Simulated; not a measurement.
**H_i (12-fold void) (+1) in a 90-atom cell of MgAl2C2 (P-3m1)**

How does the lattice of MgAl2C2 (P-3m1) respond to H_i (12-fold void) at charge +1, and which states lie at the filling edge? The model is a cell of 90 host atoms with 1 H put in.

Program: an electronic-structure code. Level of theory: plane-wave PAW DFT, LDA; relaxation and single points of a defect supercell at fixed charge in a uniform background. Results are calculated unless marked as measured.

### Step 1. The starting structure

The cell holds 91 atoms: 18 Mg, 36 Al, 36 C and 1 H. Its edges and angles: a = 10.041 Å, b = 10.041 Å, c = 11.411 Å, α = 90.0°, β = 90.0°, γ = 120.0°. It derives from MgAl2C2 (space group P-3m1). Nearest the centre at fractional (0.667, 0.667, 0.250): H91 at 0.00 Å, Al82 at 2.11 Å, Al83 at 2.11 Å, Al73 at 2.11 Å, Al52 at 2.11 Å, Al42 at 2.11 Å, Al43 at 2.11 Å, C85 at 2.34 Å. The cell carries charge +1.

The host's dielectric constants go in as inputs: (7.46, 7.46, 8.63) for the electrons alone, (15.88, 15.88, 30.78) with the ions, computed on the host (DFPT, LDA).

The cell's shortest repeat is 10.0 Å.

### Step 2. Relaxing the atoms, LDA

Random displacements of about 0.05 Å break the site symmetry at the start, so that the relaxation can reach a distorted minimum if there is one. Forces are taken at the zone centre alone. The cell holds 1 electron fewer than the neutral one, with a uniform background that keeps it neutral on the whole.

A first try with fixed occupations did not converge (60 cycles in all, 21 s). This run has a Fermi–Dirac width of 0.01 eV.

Contents of qp1.relax_smeared/input.yaml:

```yaml
crystal:
  lattice:
    - [3.34697889, 0.0, 0.0]
    - [-1.67348944, 2.89856874, 0.0]
    - [0.0, 0.0, 5.70527644]
  atoms:
    - { symbol: Mg, position: [0.0, 0.0, 0.0] }
    - { symbol: Al, position: [0.66666667, 0.33333333, 0.34951232] }
    - { symbol: Al, position: [0.33333333, 0.66666667, 0.65048768] }
    - { symbol: C, position: [0.33333333, 0.66666667, 0.26893359] }
    - { symbol: C, position: [0.66666667, 0.33333333, 0.73106641] }
  supercell: [3, 3, 2]
  defects:
    - { interstitial: { symbol: H, position: [0.666667, 0.666667, 0.25] } }
total_charge: 1
basis:
  ecutwfc: 420
  xc_grid: 2
hamiltonian:
  xc: lda
kpoints:
  mp_grid: { grid: [1, 1, 1] }
scf:
  occupations: { method: fermi_dirac, width: 0.01 }
  max_iter: 60
output:
  forces: true
  charged_corrections:
    epsilon: [7.46, 7.46, 8.63]
    static_epsilon: [15.88, 15.88, 30.78]
relax:
  f_tol: 0.02
  max_steps: 80
  random_displacement: { amplitude: 0.05, seed: 233 }
checkpoint:
  write: "../qp1.relax_smeared.run"
  compress: false
  write_wavefunctions: true
  write_every: 100000
```

Launch:

```
dft run input.yaml --threads 4 --pin off --max-ram 6594MiB --backend cpu --events-out ev --progress --plain --runs-dir out
```

Numbers of over 12 decimals in the logs are rounded to 6 here.

Log:

```text
[... repeated set-up lines and file paths are left out, and long positions are rounded to six places ...]
Engine: dft, aarch64-unknown-linux-gnu
Pseudopotentials: kind: paw
Pseudopotential: Mg, paw, valence charge 10, recommended cutoff 420 eV (normal), Mg.paw
Pseudopotential: Al, paw, valence charge 3, recommended cutoff 420 eV (normal), Al.paw
Pseudopotential: C, paw, valence charge 4, recommended cutoff 420 eV (normal), C.paw
Pseudopotential: H, paw, valence charge 1, recommended cutoff 420 eV (normal), H.paw
Functional definition: SPW92
  exchange = slater_x
  correlation = pw_c
Crystal: 91 atoms, lattice volume = 996.290 Å³
Basis set: ecut = 420 eV, 19551 PW (Γ), exchange–correlation on 144×144×160 points (8 copies of the dense FFT grid, shifted against one another)
Bands: 307, of which v1, the nominal top of the filled ones, is band 216 counted from 1 (215 counted from 0)
Symmetry: 1 space group operations
k-points: 1
Non-local potential: Mg, projectors of the file, l = 0: 3, l = 1: 2, l = 2: 1
Non-local potential: Al, projectors of the file, l = 0: 2, l = 1: 2, l = 2: 1
Non-local potential: C, projectors of the file, l = 0: 2, l = 1: 2, l = 2: 1
Non-local potential: H, projectors of the file, l = 0: 2, l = 1: 1
PAW form: soft (Blöchl's): semilocal exchange-correlation on the pseudo side does not see the compensation charge
PAW frozen core: Mg, regenerated for the run's functional, and the local potential with it (the file was generated under x = pbe(κ = 0.804, μ = 0.219515), c = pbe(β = 0.066725))
PAW frozen core: Al, regenerated for the run's functional, and the local potential with it (the file was generated under x = pbe(κ = 0.804, μ = 0.219515), c = pbe(β = 0.066725))
PAW frozen core: C, regenerated for the run's functional, and the local potential with it (the file was generated under x = pbe(κ = 0.804, μ = 0.219515), c = pbe(β = 0.066725))
PAW one-centre angular grid: Mg, 110 points (default); XC on 64 Gauss nodes
PAW one-centre angular grid: Al, 110 points (default); XC on 64 Gauss nodes
PAW one-centre angular grid: C, 110 points (default); XC on 64 Gauss nodes
PAW one-centre angular grid: H, 110 points (default); XC on 64 Gauss nodes
Initial density: superposition of atomic densities (neutral atoms scaled as one to the charged cell's electrons: chi_scale 0, normalization atom), corrected by the library's trained network
Initial wavefunctions: pseudopotential atomic-orbital guess
Functional: x = slater, c = lda
SCF iter   1: F=—  HF=-61464.764402 eV  |F-HF|=—  |Δ(HF+E_count)|=         —  Δρ=9.42e-3  dr2=1.37e0  ethr=1.77e-3  ⟨swp⟩=6.0  Hψ=1315  notcnv=0  defer=47
preconditioner: auto → Resta (q_TF=auto, 2.374 Å⁻¹)  ε∞=4.8  [insulator: Δε(μ)=0.109 eV  Ē_g=10.256 eV  σ=0.010 eV  W_gap=0.99  n_scr=224 (ndim 8)  ℏωp=20.0 eV  f_vac=0.000  D(μ)=1.80/eV (n_scr^D=2)  ε∞_Penn≈4.8]
SCF iter   2: F=—  HF=-61464.637022 eV  |F-HF|=—  |Δ(HF+E_count)|=   1.27e-1  Δρ=6.99e-3  dr2=1.42e0  ethr=3.17e-4  ⟨swp⟩=2.0  Hψ=355  notcnv=0  defer=74
SCF iter   3: F=—  HF=-61464.583616 eV  |F-HF|=—  |Δ(HF+E_count)|=   5.34e-2  Δρ=4.52e-3  dr2=2.80e-1  ethr=3.17e-4  ⟨swp⟩=1.0  Hψ=225  notcnv=0  defer=74
SCF iter   4: F=—  HF=-61464.545767 eV  |F-HF|=—  |Δ(HF+E_count)|=   3.78e-2  Δρ=2.02e-3  dr2=1.27e-1  ethr=6.49e-5  ⟨swp⟩=2.0  Hψ=336  notcnv=0  defer=82
SCF iter   5: F=—  HF=-61464.539756 eV  |F-HF|=—  |Δ(HF+E_count)|=   6.01e-3  Δρ=6.31e-4  dr2=7.53e-3  ethr=2.94e-5  ⟨swp⟩=1.0  Hψ=225  notcnv=0  defer=82
SCF iter   6: F=—  HF=-61464.538027 eV  |F-HF|=—  |Δ(HF+E_count)|=   1.73e-3  Δρ=3.00e-4  dr2=1.01e-3  ethr=1.74e-6  ⟨swp⟩=1.0  Hψ=307  notcnv=0  defer=82
SCF iter   7: F=—  HF=-61464.537675 eV  |F-HF|=—  |Δ(HF+E_count)|=   3.52e-4  Δρ=1.11e-4  dr2=3.70e-4  ethr=2.33e-7  ⟨swp⟩=2.0  Hψ=334  notcnv=0  defer=82
SCF iter   8: F=—  HF=-61464.537631 eV  |F-HF|=—  |Δ(HF+E_count)|=   4.43e-5  Δρ=2.66e-5  dr2=1.80e-5  ethr=8.58e-8  ⟨swp⟩=1.0  Hψ=225  notcnv=0  defer=82
SCF iter   9: F=-61464.537626 eV  HF=-61464.537629 eV  |F-HF|=3.10e-6  |Δ(HF+E_count)|=   2.53e-6  Δρ=1.46e-5  dr2=3.78e-6  ethr=2.31e-9  ⟨swp⟩=3.0  Hψ=745  notcnv=0
SCF 1 converged in 9 iterations: F = -61464.537626 eV  dr2 = 3.78e-6
  greatest PAW one-centre occupation: 1.000 electrons in one spin orbital (limit 2), on the Mg atom at site 30 (counted from 0), in its partial waves of l = 1
relax step   1: F+E_penalty+E_count = -61464.53762551 eV  Δ(F+E_penalty+E_count) = +0.000e0 eV  max|allowed force component| = 1.484e0 eV/Å  Δτ_max = 0.0000 Å  (9 SCF iters, dr2 threshold 1.00e-5 eV, accepted)
[... the SCF cycles and remarks between the steps are left out from here to the last step ...]
relax step   2: F+E_penalty+E_count = -61465.62892228 eV  Δ(F+E_penalty+E_count) = -1.091e0 eV  max|allowed force component| = 7.211e-1 eV/Å  Δτ_max = 0.0829 Å  (8 SCF iters, dr2 threshold 1.00e-4 eV, accepted)
relax step   3: F+E_penalty+E_count = -61466.05442069 eV  Δ(F+E_penalty+E_count) = -4.255e-1 eV  max|allowed force component| = 1.808e-1 eV/Å  Δτ_max = 0.1506 Å  (7 SCF iters, dr2 threshold 3.25e-5 eV, accepted)
relax step   4: F+E_penalty+E_count = -61466.08985643 eV  Δ(F+E_penalty+E_count) = -3.544e-2 eV  max|allowed force component| = 1.825e-1 eV/Å  Δτ_max = 0.0594 Å  (7 SCF iters, dr2 threshold 2.05e-6 eV, accepted)
relax step   5: F+E_penalty+E_count = -61466.15607540 eV  Δ(F+E_penalty+E_count) = -6.622e-2 eV  max|allowed force component| = 6.534e-1 eV/Å  Δτ_max = 0.1923 Å  (8 SCF iters, dr2 threshold 2.09e-6 eV, accepted)
relax step   6: F+E_penalty+E_count = -61466.37844502 eV  Δ(F+E_penalty+E_count) = -2.224e-1 eV  max|allowed force component| = 1.014e0 eV/Å  Δτ_max = 0.1588 Å  (6 SCF iters, dr2 threshold 1.00e-4 eV, accepted)
relax step   7: F+E_penalty+E_count = -61467.06292222 eV  Δ(F+E_penalty+E_count) = -6.845e-1 eV  max|allowed force component| = 1.898e0 eV/Å  Δτ_max = 0.1951 Å  (5 SCF iters, dr2 threshold 1.00e-4 eV, accepted)
relax step   8: F+E_penalty+E_count = -61467.60432197 eV  Δ(F+E_penalty+E_count) = -5.414e-1 eV  max|allowed force component| = 1.661e0 eV/Å  Δτ_max = 0.1962 Å  (5 SCF iters, dr2 threshold 1.00e-4 eV, accepted)
relax step   9: F+E_penalty+E_count = -61467.58230660 eV  Δ(F+E_penalty+E_count) = +2.202e-2 eV  max|allowed force component| = 4.361e0 eV/Å  Δτ_max = 0.1977 Å  (5 SCF iters, dr2 threshold 1.00e-4 eV, rejected (line search))
relax step  10: F+E_penalty+E_count = -61467.80891788 eV  Δ(F+E_penalty+E_count) = -2.046e-1 eV  max|allowed force component| = 8.541e-1 eV/Å  Δτ_max = 0.0963 Å  (7 SCF iters, accepted)
[...]
relax step  14: F+E_penalty+E_count = -61467.95454822 eV  Δ(F+E_penalty+E_count) = -2.229e-2 eV  max|allowed force component| = 6.436e-1 eV/Å  Δτ_max = 0.1959 Å  (5 SCF iters, dr2 threshold 1.12e-5 eV, accepted)
relax step  15: F+E_penalty+E_count = -61467.97852413 eV  Δ(F+E_penalty+E_count) = -2.398e-2 eV  max|allowed force component| = 4.921e-1 eV/Å  Δτ_max = 0.0361 Å  (4 SCF iters, dr2 threshold 1.00e-4 eV, accepted)
relax step  16: F+E_penalty+E_count = -61468.01913367 eV  Δ(F+E_penalty+E_count) = -4.061e-2 eV  max|allowed force component| = 3.396e-1 eV/Å  Δτ_max = 0.2000 Å  (5 SCF iters, dr2 threshold 1.00e-4 eV, accepted)
relax step  17: F+E_penalty+E_count = -61468.03008079 eV  Δ(F+E_penalty+E_count) = -1.095e-2 eV  max|allowed force component| = 9.931e-1 eV/Å  Δτ_max = 0.1967 Å  (5 SCF iters, dr2 threshold 5.49e-5 eV, accepted)
relax step  18: F+E_penalty+E_count = -61468.05805557 eV  Δ(F+E_penalty+E_count) = -2.797e-2 eV  max|allowed force component| = 6.600e-1 eV/Å  Δτ_max = 0.0389 Å  (4 SCF iters, dr2 threshold 1.00e-4 eV, accepted)
relax step  19: F+E_penalty+E_count = -61468.10869468 eV  Δ(F+E_penalty+E_count) = -5.064e-2 eV  max|allowed force component| = 8.058e-1 eV/Å  Δτ_max = 0.2000 Å  (5 SCF iters, dr2 threshold 1.00e-4 eV, accepted)
relax step  20: F+E_penalty+E_count = -61468.17200902 eV  Δ(F+E_penalty+E_count) = -6.331e-2 eV  max|allowed force component| = 8.801e-1 eV/Å  Δτ_max = 0.1547 Å  (5 SCF iters, dr2 threshold 1.00e-4 eV, accepted)
relax step  21: F+E_penalty+E_count = -61468.27728684 eV  Δ(F+E_penalty+E_count) = -1.053e-1 eV  max|allowed force component| = 1.126e0 eV/Å  Δτ_max = 0.1949 Å  (4 SCF iters, dr2 threshold 1.00e-4 eV, accepted)
relax step  22: F+E_penalty+E_count = -61468.41685102 eV  Δ(F+E_penalty+E_count) = -1.396e-1 eV  max|allowed force component| = 1.073e0 eV/Å  Δτ_max = 0.1990 Å  (4 SCF iters, dr2 threshold 1.00e-4 eV, accepted)
relax step  23: F+E_penalty+E_count = -61468.56952278 eV  Δ(F+E_penalty+E_count) = -1.527e-1 eV  max|allowed force component| = 5.954e-1 eV/Å  Δτ_max = 0.1907 Å  (5 SCF iters, dr2 threshold 1.00e-4 eV, accepted)
relax step  24: F+E_penalty+E_count = -61468.66472624 eV  Δ(F+E_penalty+E_count) = -9.520e-2 eV  max|allowed force component| = 5.039e-1 eV/Å  Δτ_max = 0.2000 Å  (5 SCF iters, dr2 threshold 1.00e-4 eV, accepted)
relax step  25: F+E_penalty+E_count = -61468.70883951 eV  Δ(F+E_penalty+E_count) = -4.411e-2 eV  max|allowed force component| = 1.563e-1 eV/Å  Δτ_max = 0.2000 Å  (5 SCF iters, dr2 threshold 7.82e-5 eV, accepted)
relax step  26: F+E_penalty+E_count = -61468.71589746 eV  Δ(F+E_penalty+E_count) = -7.058e-3 eV  max|allowed force component| = 4.634e-2 eV/Å  Δτ_max = 0.0524 Å  (5 SCF iters, dr2 threshold 2.35e-6 eV, accepted)
SCF iter   1: F=—  HF=-61468.716456 eV  |F-HF|=—  |Δ(HF+E_count)|=         —  Δρ=2.28e-4  dr2=5.03e-4  ethr=1.02e-6  ⟨swp⟩=5.0  Hψ=785  notcnv=0  defer=78
SCF iter   2: F=—  HF=-61468.716326 eV  |F-HF|=—  |Δ(HF+E_count)|=   1.30e-4  Δρ=1.16e-4  dr2=1.11e-4  ethr=1.16e-7  ⟨swp⟩=2.0  Hψ=434  notcnv=0  defer=78
SCF iter   3: F=—  HF=-61468.716296 eV  |F-HF|=—  |Δ(HF+E_count)|=   3.06e-5  Δρ=2.09e-5  dr2=4.41e-6  ethr=2.56e-8  ⟨swp⟩=2.0  Hψ=422  notcnv=0  defer=78
SCF iter   4: F=—  HF=-61468.716233 eV  |F-HF|=—  |Δ(HF+E_count)|=   6.24e-5  Δρ=5.64e-6  dr2=3.20e-7  ethr=1.02e-9  ⟨swp⟩=2.0  Hψ=420  notcnv=0  defer=78
SCF iter   5: F=-61468.716233 eV  HF=-61468.716233 eV  |F-HF|=1.07e-8  |Δ(HF+E_count)|=   5.72e-8  Δρ=1.35e-6  dr2=2.09e-8  ethr=2.31e-11  ⟨swp⟩=4.0  Hψ=845  notcnv=0
SCF 27 converged in 5 iterations: F = -61468.716233 eV  dr2 = 2.09e-8
relax step  27: F+E_penalty+E_count = -61468.71623325 eV  Δ(F+E_penalty+E_count) = -3.358e-4 eV  max|allowed force component| = 1.629e-2 eV/Å  Δτ_max = 0.0100 Å  (5 SCF iters, accepted)
NSCF: frozen V_eff on 1 k-points
the band table was solved once a step of the walk had ended and its energy, with any forces and stress, was formed, with the checks that follow a solve (1210 applications of the Hamiltonian). They found nothing against the state; [...]
SCF converged after 5 iterations
Free energy (F): -61468.716233 eV
Harris-Foulkes:  -61468.716233 eV  (|F-HF|=1.07e-8)
Internal energy: -61468.716233 eV  (E = F + TS)
E sigma→0 (E₀):  -61468.716233 eV
Fermi energy:    9.896024 eV
--- Per-component energies (eV) ---
  E_band       = -4854.076467
  E_kinetic    = 5611.203623
  E_local      = -32768.793271  (includes V_loc(G=0)·N_el)
  E_nonlocal   = 3104.146353
  E_hartree    = 12050.679017
  E_xc         = -3738.509127
  E_vxc        = -3975.037027  (∫ρ·V_xc dr)
  E_paw        = -24147.599789  (= ΣΔE_a)
  E_vpaw       = -926.953406  (= ΣTr[D̂ρ^β])
  E_aug_tail   = -0.001126  (compensation charges beyond the density's cutoff)
  E_ewald      = -21586.818307
  E_core_change = 6.976394  (= ΣΔE_core)
  E_smearing   = -0.000000  (= −TS)
  E_closure    = 0.000000  (closes the sum)
  E_deformation_potential = 17.858809  (in the stress; not in F)
  Σ components = -61468.716233   (vs F -61468.716233, Δ=0.00e0)
--- Forces (eV/Å), atoms counted from 1 ---
  atom   1  Mg     0.00005566    -0.00023256    -0.00021647
  atom   2  Al    -0.00062018    -0.00002320     0.00057126
  [... 39 atoms left out ...]
  atom  42  Al    -0.00033853    -0.00050038     0.00035921
  atom  43  Al     0.00117379    -0.00042556     0.00177948
  [... 8 atoms left out ...]
  atom  52  Al     0.00058353     0.00060634     0.00086785
  [... 2 atoms left out ...]
  atom  55  C     -0.00035438     0.00141463    -0.00012949
  [... 17 atoms left out ...]
  atom  73  Al    -0.00111118    -0.00058227     0.00234877
  [... 8 atoms left out ...]
  atom  82  Al    -0.00060773     0.00064875     0.00088429
  atom  83  Al    -0.00003311    -0.00066233     0.00133675
  atom  84  C     -0.00007355    -0.00163359    -0.00076285
  atom  85  C      0.00053608     0.00166383    -0.00041046
  [... 5 atoms left out ...]
  atom  91  H     -0.00060987    -0.00040540     0.01025789
  max |Σ_I F_I| component: 2.08e-5 eV/Å
--- Charged-cell corrections in eV (Makov–Payne, q = +1.000 e, ε = [15.880, 15.880, 30.780]) ---
  F (periodic)     = -61468.716233  (uncorrected; the corrections below are reported, never added to it)
  E_corr1          = +0.103587  (monopole, q²α_M/2ε̄L, of the cell on which ε is isotropic)
  F Makov-Payne    = -61468.612646  (F + E_corr1; no measured alignment; for a localised charge, not one spread in a band: unchecked)
  no potential alignment in this run, which stands beside a crystal: run the host's input off dft write-host-input, and read the two finished runs by dft place-levels (neither reads a slab, a wire or a sheet, whose cell leaves a vacuum)
--- Band table (eV) ---
  k-point 0: bands = ["-65.7929", "-65.7928", "-65.7927", "-65.6621", [... 299 left out ...] "16.1915", "16.5637", "16.5746", "16.5747"]
--- Relaxed structure (27 steps of the walk, 26 accepted, 0 SCFs on fresh bases) ---
  F+E_penalty+E_count = -61468.71623325 eV   max|allowed force component| = 1.629e-2 eV/Å
  atoms:
    - { symbol: Mg, position: [0.001778, 0.003317, -0.003216] }
    - { symbol: Al, position: [0.223137, 0.114068, 0.172068] }
    [... 39 atoms left out ...]
    - { symbol: Al, position: [0.557378, 0.447717, 0.167004] }
    - { symbol: Al, position: [0.444084, 0.561010, 0.321698] }
    [... 8 atoms left out ...]
    - { symbol: Al, position: [0.557965, 0.781955, 0.172061] }
    [... 2 atoms left out ...]
    - { symbol: C, position: [0.558601, 0.781718, 0.361927] }
    [... 17 atoms left out ...]
    - { symbol: Al, position: [0.783935, 0.561003, 0.321678] }
    [... 8 atoms left out ...]
    - { symbol: Al, position: [0.891023, 0.781956, 0.172055] }
    - { symbol: Al, position: [0.780382, 0.893732, 0.320278] }
    - { symbol: C, position: [0.779660, 0.892288, 0.132157] }
    - { symbol: C, position: [0.890135, 0.781704, 0.361925] }
    [... 5 atoms left out ...]
    - { symbol: H, position: [0.557536, 0.447809, 0.459654] }
```

Wall time 2.3 min (4 threads of Arm Neoverse V2, shared host); peak memory 1.2 GiB.

The steps of the relaxation (22 of 27):

```tsv
step	energy less that of the first step (eV)	largest force component (eV/Å)
1	0.0000	1.4843
2	-1.0913	0.7211
3	-1.5168	0.1808
5	-1.6184	0.6534
6	-1.8408	1.0140
7	-2.5253	1.8982
8	-3.0667	1.6613
10	-3.2713	0.8541
11	-3.3377	0.4219
12	-3.3724	0.1654
13	-3.3946	0.2699
15	-3.4409	0.4921
16	-3.4815	0.3396
17	-3.4925	0.9931
18	-3.5204	0.6600
20	-3.6344	0.8801
21	-3.7397	1.1263
22	-3.8792	1.0725
23	-4.0319	0.5954
25	-4.1712	0.1563
26	-4.1783	0.0463
27	-4.1786	0.0163
```

Relaxation step 9 was tried and not accepted.

The atoms that moved most (Å, from the sites as typed, ahead of the random displacement, the mean shift of all atoms taken out):

```tsv
atom	dx	dy	dz	length
H91	0.001	-1.910	2.393	3.062
Mg86	0.000	0.197	0.007	0.197
Mg76	0.152	-0.066	0.007	0.166
Mg46	-0.151	-0.066	0.007	0.165
Al42	0.000	0.021	-0.087	0.090
Al83	0.000	0.035	-0.055	0.066
Mg81	0.000	0.047	-0.045	0.065
Al43	-0.033	0.040	-0.039	0.065
```

The largest force component ends at 0.0163 eV/Å, within the tolerance of 0.02 eV/Å. The energy fell by 4.18 eV, counted from the randomly displaced start.

Neighbours of H91 at the end:

```tsv
atom	distance (Å)
C45	1.120
Mg86	2.158
Mg76	2.158
Mg46	2.159
Al47	2.404
Al73	2.521
Al43	2.522
Al33	2.523
```

Among the atoms that came to bonding distance: H91–C45 1.12 Å (from 2.34).

(Part 1 of 2 ends here.)

[Logs are printed without paths, hosts, clocks, repeated set-up lines and the standing remarks that a program may print on its own settings, such as how far it seeks lower states.]

[Hosts, paths, dates, database ids (printed as entryN), source tags and the programs' standing remarks are cut or masked in the printed files.]

[A defect's name tells the site on which it was built; relaxed atoms can leave that site.]

[For some hosts the program warned that the k-mesh of the response run may be too coarse for force constants and the static dielectric constant; such warnings are not shown here.]
